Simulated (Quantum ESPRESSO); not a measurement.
## Aluminum: vibrational entropy S against temperature, fitted and tested on a withheld row

System: Aluminum, 1 Al in the cell, space group Fm-3m. Cell as run: a = 2.854, b = 2.854, c = 2.854 Å, angles 60.0, 60.0, 60.0°, 1 atoms. From the study “Aluminum (Fm-3m): electron-phonon coupling”.

Method: DFT PBE, scalar-relativistic, plane waves, PseudoDojo norm-conserving pseudopotentials (Quantum ESPRESSO 7.5). Settings shared by all rows: cutoff 40 Ry, 18×18×18 k-mesh, Marzari-Vanderbilt occupations, smearing width 0.02 Ry, 6×6×6 q-mesh, acoustic sum rule “crystal”, DOS mesh 19×19×19. These are harmonic frequencies at zero temperature: anharmonic shifts and linewidths and thermal expansion are left out.

Harmonic thermodynamic functions per atom, summed over the density of states scaled to three modes an atom; melting is ignored.

Results; the value marked ? is withheld:

| temperature (K) | vibrational entropy S (J/mol-atom/K) |
| --- | --- |
| 0 | 0.00 |
| 50 | 1.21 |
| 100 | 6.69 |
| 200 | 18.53 |
| 300 | 27.39 |
| 400 | 34.10 |
| 500 | 39.44 |
| 600 | ? |
| 700 | 47.64 |
| 800 | 50.92 |
| 900 | 53.83 |
| 1000 | 56.43 |

**Question.** What vibrational entropy S should the row at temperature = 600 K hold? Fit a suitable law to the other rows.

**Law.** At high temperature the harmonic entropy is S = 3R [ln(T/θ₀) + 1] + b/T², with kθ₀ the geometric mean of ħω, so S − 3R ln T is a straight line in 1/T² (3R = 24.943 J/(mol K), T in K). Only rows from 300 K up are used. In symbols, S − 3R ln T = c0 + c1 (10⁴/T²), with vibrational entropy S in J/mol-atom/K.

**Fit.** Least squares on 7 rows: the means are 0.0388556 for 10⁴/T² and -115.586 for S − 3R ln T; the sums about the means are Sxx = 0.00819644 and Sxy = 0.0803725. So c1 = Sxy/Sxx = 9.8058 and c0 = -115.586 − c1 × 0.0388556 = -115.967.

```
temperature (K)    10⁴/T²  S − 3R ln T  computed     fit  computed − fit
            300   0.11111    -114.8817     27.39  27.394          -0.004
            400    0.0625    -115.3475     34.10  34.093           0.007
            500      0.04    -115.5735     39.44  39.439           0.001
            700  0.020408    -115.7662     47.64  47.639           0.001
            800  0.015625    -115.8169     50.92  50.923          -0.003
            900  0.012346    -115.8449     53.83  53.829           0.001
           1000      0.01    -115.8729     56.43  56.434          -0.004
```

The intercept is 3R (1 − ln θ₀), so θ₀ = exp(1 − c0/3R) = 284 K, or 197 cm⁻¹.

**Prediction.** At temperature = 600 K, 10⁴/T² = 0.027778, the fit gives S − 3R ln T = -115.6946, so the law predicts 43.867 J/mol-atom/K. The computed value is 43.87 J/mol-atom/K, within one unit of its last digit of the prediction. The row lies between fitted rows, so this is an interpolation.

Measured cost of this study's runs, whether or not they are used above (PBE, Al, 1 atom, k-mesh 18×18×18, cutoff 40 Ry, q-mesh 6×6×6), on shared hosts:

| program | run | hardware | wall time |
| --- | --- | --- | --- |
| Quantum ESPRESSO's ph.x | phonons by linear response | 4 MPI ranks of Intel Xeon Platinum 8488C (Sapphire Rapids) | 24 min |
| Quantum ESPRESSO's matdyn.x | phonon density of states, Eliashberg function | 1 thread of Intel Xeon Platinum 8488C (Sapphire Rapids) | 14 s |

Each time is that of one step. Some steps read the files of earlier runs, which need not all be listed here.

[Host names and launcher messages were left out of these logs when they were recorded.]

[Logs are printed without paths, hosts, clocks, repeated set-up lines and the standing remarks that a program may print on its own settings, such as how far it seeks lower states.]

[Hosts, paths, dates, database ids (printed as entryN), source tags and the programs' standing remarks are cut or masked in the printed files.]
